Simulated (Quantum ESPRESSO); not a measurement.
# Collinear magnetic orders of LaMnO3 with Quantum ESPRESSO, part 2 of 2

Aim: find out which collinear order of LaMnO3 costs least.

Quantum ESPRESSO 7.5; LDA; plane waves with GBRV 1.5 LDA potentials, no spin-orbit coupling.

So far, absolute magnetization (μB): step 2 (start 1: ferro ++) 7.43.

## (3) Run 2, typed as antiferro +−

Input file pw.in:

```
&CONTROL
  calculation = 'scf'
  prefix = 'pwscf'
  outdir = './tmp'
  pseudo_dir = './pseudo'
  disk_io = 'nowf'
/
&SYSTEM
  ibrav = 0
  nat = 10
  ntyp = 4
  ecutwfc = 40
  ecutrho = 280
  nbnd = 58
  occupations = 'smearing'
  smearing = 'fd'
  degauss = 0.00367493
  nspin = 2
  starting_magnetization(1) = 0
  starting_magnetization(2) = 0.3
  starting_magnetization(3) = -0.3
  starting_magnetization(4) = 0
/
&ELECTRONS
  conv_thr = 2d-08
  electron_maxstep = 150
  mixing_beta = 0.3
/
ATOMIC_SPECIES
La    138.9055 la_lda_v1.uspp.F.UPF
Mn1    54.9380 mn_lda_v1.5.uspp.F.UPF
Mn2    54.9380 mn_lda_v1.5.uspp.F.UPF
O      15.9990 o_lda_v1.2.uspp.F.UPF
CELL_PARAMETERS angstrom
   2.7504000000    1.5879441804    4.4253333333
  -2.7504000000    1.5879441804    4.4253333333
   0.0000000000   -3.1758883608    4.4253333333
ATOMIC_POSITIONS crystal
La      0.7500000000    0.7500000000    0.7500000000
La      0.2500000000    0.2500000000    0.2500000000
Mn1     0.0000000000    0.0000000000    0.0000000000
Mn2     0.5000000000    0.5000000000    0.5000000000
O       0.8067000000    0.6933000000    0.2500000000
O       0.2500000000    0.8067000000    0.6933000000
O       0.6933000000    0.2500000000    0.8067000000
O       0.1933000000    0.3067000000    0.7500000000
O       0.7500000000    0.1933000000    0.3067000000
O       0.3067000000    0.7500000000    0.1933000000
K_POINTS automatic
4 4 4 0 0 0
```

Launch:

```
OMP_NUM_THREADS=1 mpirun -n 4 pw.x -nk 4 -in pw.in > pw.out
```

The log of the run:

```text
[banner, memory and clock lines left out]
Program PWSCF v.7.5 starts

     Message from routine setup:
     using ibrav=0 with symmetry is DISCOURAGED, use correct ibrav instead

     bravais-lattice index     =            0
     lattice parameter (alat)  =      10.2933  a.u.
     unit-cell volume          =     782.5731 (a.u.)^3
     number of atoms/cell      =           10
     number of atomic types    =            4
     number of electrons       =        88.00
     number of Kohn-Sham states=           58
     kinetic-energy cutoff     =      40.0000  Ry
     charge density cutoff     =     280.0000  Ry
     scf convergence threshold =      2.0E-08
     mixing beta               =       0.3000
     number of iterations used =            8  plain     mixing
     Exchange-correlation= SLA  PZ   NOGX NOGC
                           (   1   1   0   0   0   0   0)

     celldm(1)=  10.293344  celldm(2)=   0.000000  celldm(3)=   0.000000
     celldm(4)=   0.000000  celldm(5)=   0.000000  celldm(6)=   0.000000

     crystal axes: (cart. coord. in units of alat)
               a(1) = (   0.504938   0.291526   0.812435 )
               a(2) = (  -0.504938   0.291526   0.812435 )
               a(3) = (   0.000000  -0.583052   0.812435 )

     reciprocal axes: (cart. coord. in units 2 pi/alat)
               b(1) = (  0.990220  0.571704  0.410289 )
               b(2) = ( -0.990220  0.571704  0.410289 )
               b(3) = ( -0.000000 -1.143408  0.410289 )

     PseudoPot. # 1 for La read from file:
     la_lda_v1.uspp.F.UPF
     Pseudo is Ultrasoft + core correction, Zval = 11.0

     PseudoPot. # 2 for Mn read from file:
     mn_lda_v1.5.uspp.F.UPF
     Pseudo is Ultrasoft + core correction, Zval = 15.0

     PseudoPot. # 3 for Mn read from file:
     mn_lda_v1.5.uspp.F.UPF
     Pseudo is Ultrasoft + core correction, Zval = 15.0

     PseudoPot. # 4 for O  read from file:
     o_lda_v1.2.uspp.F.UPF
     Pseudo is Ultrasoft + core correction, Zval =  6.0

     atomic species   valence    mass     pseudopotential
     La               11.00   138.90550     La( 1.00)
     Mn1              15.00    54.93800     Mn( 1.00)
     Mn2              15.00    54.93800     Mn( 1.00)
     O                 6.00    15.99900     O ( 1.00)

     Starting magnetic structure
     atomic species   magnetization
     La              0.000
     Mn1             0.300
     Mn2            -0.300
     O               0.000

      6 Sym. Ops., with inversion, found

   Cartesian axes

     site n.     atom                  positions (alat units)
         1        La     tau(   1) = (  -0.0000000   0.0000000   1.8279777  )
         2        La     tau(   2) = (   0.0000000   0.0000000   0.6093259  )
         3        Mn1    tau(   3) = (   0.0000000   0.0000000   0.0000000  )
         4        Mn2    tau(   4) = (   0.0000000   0.0000000   1.2186518  )
         5        O      tau(   5) = (   0.0572600   0.2915262   1.4217604  )
         6        O      tau(   6) = (  -0.2810991  -0.0961745   1.4217604  )
         7        O      tau(   7) = (   0.2238391  -0.1953517   1.4217604  )
         8        O      tau(   8) = (  -0.0572600  -0.2915262   1.0155432  )
         9        O      tau(   9) = (   0.2810991   0.0961745   1.0155432  )
        10        O      tau(  10) = (  -0.2238391   0.1953517   1.0155432  )

     number of k points=    14  Fermi-Dirac smearing, width (Ry)=  0.0037
                       cart. coord. in units 2pi/alat
        k(    1) = (   0.0000000   0.0000000   0.0000000), wk =   0.0156250
        k(    2) = (  -0.0000000  -0.2858519   0.1025724), wk =   0.0937500
        k(    3) = (   0.0000000   0.5717039  -0.2051447), wk =   0.0468750
        k(    4) = (  -0.2475550  -0.1429260   0.2051447), wk =   0.0937500
        k(    5) = (  -0.2475550   0.7146298  -0.1025724), wk =   0.0937500
        [... 9 further k-points ...]

     Dense  grid:    61977 G-vectors     FFT dimensions: (  60,  60,  60)

     Smooth grid:    26739 G-vectors     FFT dimensions: (  45,  45,  45)

     Check: negative core charge=   -0.000026
     Generating pointlists ...
     new r_m :   0.1847 (alat units)  1.9008 (a.u.) for type    1
     new r_m :   0.1485 (alat units)  1.5281 (a.u.) for type    2
     new r_m :   0.1485 (alat units)  1.5281 (a.u.) for type    3
     new r_m :   0.1485 (alat units)  1.5281 (a.u.) for type    4

     Initial potential from superposition of free atoms

     starting charge      86.9426, renormalised to      88.0000

     negative rho (up, down):  8.441E-02 8.441E-02
     Starting wfcs are   90 randomized atomic wfcs

     Self-consistent Calculation

     iteration #  1     ecut=    40.00 Ry     beta= 0.30
     Davidson diagonalization with overlap
     ethr =  1.00E-02,  avg # of iterations =  2.0

     negative rho (up, down):  8.042E-02 8.042E-02

     total energy              =    -820.82381507 Ry
     estimated scf accuracy    <       3.23565721 Ry

     total magnetization       =     0.00 Bohr mag/cell
     absolute magnetization    =     7.08 Bohr mag/cell

     iteration #  2     ecut=    40.00 Ry     beta= 0.30
     Davidson diagonalization with overlap
     ethr =  3.68E-03,  avg # of iterations =  3.3

     negative rho (up, down):  7.686E-02 7.686E-02

     total energy              =    -821.52994870 Ry
     estimated scf accuracy    <       0.20994436 Ry

     total magnetization       =    -0.00 Bohr mag/cell
     absolute magnetization    =     7.30 Bohr mag/cell

     [... further iterations left out ...]

     iteration # 23     ecut=    40.00 Ry     beta= 0.30
     Davidson diagonalization with overlap
     ethr =  3.32E-11,  avg # of iterations =  6.0

     negative rho (up, down):  6.339E-02 6.339E-02

     total energy              =    -821.59876926 Ry
     estimated scf accuracy    <       0.00000014 Ry

     total magnetization       =    -0.01 Bohr mag/cell
     absolute magnetization    =     6.27 Bohr mag/cell

     iteration # 24     ecut=    40.00 Ry     beta= 0.30
     Davidson diagonalization with overlap
     ethr =  3.32E-11,  avg # of iterations =  5.1

     negative rho (up, down):  6.339E-02 6.338E-02

     Magnetic moment per site  (integrated on atomic sphere of radius R)
     atom   1 (R=0.185)  charge=  6.4245  magn= -0.0000
     atom   2 (R=0.185)  charge=  6.4245  magn= -0.0000
     atom   3 (R=0.148)  charge= 11.9740  magn=  2.6422
     atom   4 (R=0.148)  charge= 11.9741  magn= -2.6455
     atom   5 (R=0.148)  charge=  5.3816  magn= -0.0001
     atom   6 (R=0.148)  charge=  5.3816  magn= -0.0001
     atom   7 (R=0.148)  charge=  5.3816  magn= -0.0001
     atom   8 (R=0.148)  charge=  5.3816  magn= -0.0001
     atom   9 (R=0.148)  charge=  5.3816  magn= -0.0001
     atom  10 (R=0.148)  charge=  5.3816  magn= -0.0001

     End of self-consistent calculation

     [... lines left out ...]
     the Fermi energy is    14.5837 ev

!    total energy              =    -821.59876933 Ry
     estimated scf accuracy    <          9.9E-09 Ry
     smearing contrib. (-TS)   =      -0.00350728 Ry
     internal energy E=F+TS    =    -821.59526205 Ry

     The total energy is F=E-TS. E is the sum of the following terms:
     one-electron contribution =    -290.93040904 Ry
     hartree contribution      =     202.65221353 Ry
     xc contribution           =    -193.91520289 Ry
     ewald contribution        =    -539.40186366 Ry

     total magnetization       =    -0.00 Bohr mag/cell
     absolute magnetization    =     6.27 Bohr mag/cell

     convergence has been achieved in  24 iterations
```

It took 72 s on 4 MPI ranks of Intel Xeon 6975P-C (Granite Rapids), shared host; peak memory 1.2 GiB; 4.8 min of CPU time.

Spin moment in the atom's sphere by atom:

| atom | spin moment in the atom's sphere (μB) |
| --- | --- |
| La1 | 0.00 |
| La2 | 0.00 |
| Mn3 | 2.64 |
| Mn4 | -2.65 |
| O5 | 0.00 |
| O6 | 0.00 |
| O7 | 0.00 |
| O8 | 0.00 |
| O9 | 0.00 |
| O10 | 0.00 |

This step gave:

```
smearing term TS       : 0.04772 eV
magnetization          : 0 μB
absolute magnetization : 6.266 μB
final state            : antiferromagnetic
```

## (4) Energies of the orders

An order is kept where moments of 0.15 μB or more survive with the typed signs; meshes match where a doubled cell samples the same k points as the first cell.

Orders:

| start | final state | typed order kept | energy over the lowest (meV a seeded atom) | largest site moment (μB) | net moment (μB a cell of the first run) | mesh matched | CPU time (s) |
| --- | --- | --- | --- | --- | --- | --- | --- |
| ferro ++ | ferromagnetic | yes | 0 | 2.935 | 7.311 | yes | 189.8 |
| antiferro +- | antiferromagnetic | yes | 239.7 | 2.645 | 0.0042 | yes | 286.5 |

## (5) Summary of results

```
lowest state found      : ferromagnetic (from ferro ++)
largest site moment     : 2.93 μB
next state with moments : antiferromagnetic, 240 meV a seeded atom higher
```

Only these 2 starts were compared; other wavevectors, canted and longer-period orders were not. No Hubbard term acts here. In such compounds local and semilocal functionals without one often delocalise the d electrons, and can shrink or lose moments and miss the size, sign and order of the couplings. The smearing term is large for its width, so states at the Fermi level are partly filled: at this level the cell is a metal or has a gap of a few widths at most. By charge balance Mn is d4; such ions mostly distort their surroundings (Jahn–Teller), and their compounds are mostly insulators, which a run without U in an unrelaxed cell can miss.

[Logs and program files are shortened in this print: banners, set-up blocks, solver, clock and traceback lines can be left out without a mark of their own.]

[Logs are printed without paths, hosts, clocks, repeated set-up lines and the standing remarks that a program may print on its own settings, such as how far it seeks lower states.]

[Hosts, paths, dates, database ids (printed as entryN), source tags and the programs' standing remarks are cut or masked in the printed files.]

[Where a cell is said to come from a database of computed structures, the database is the Materials Project.]
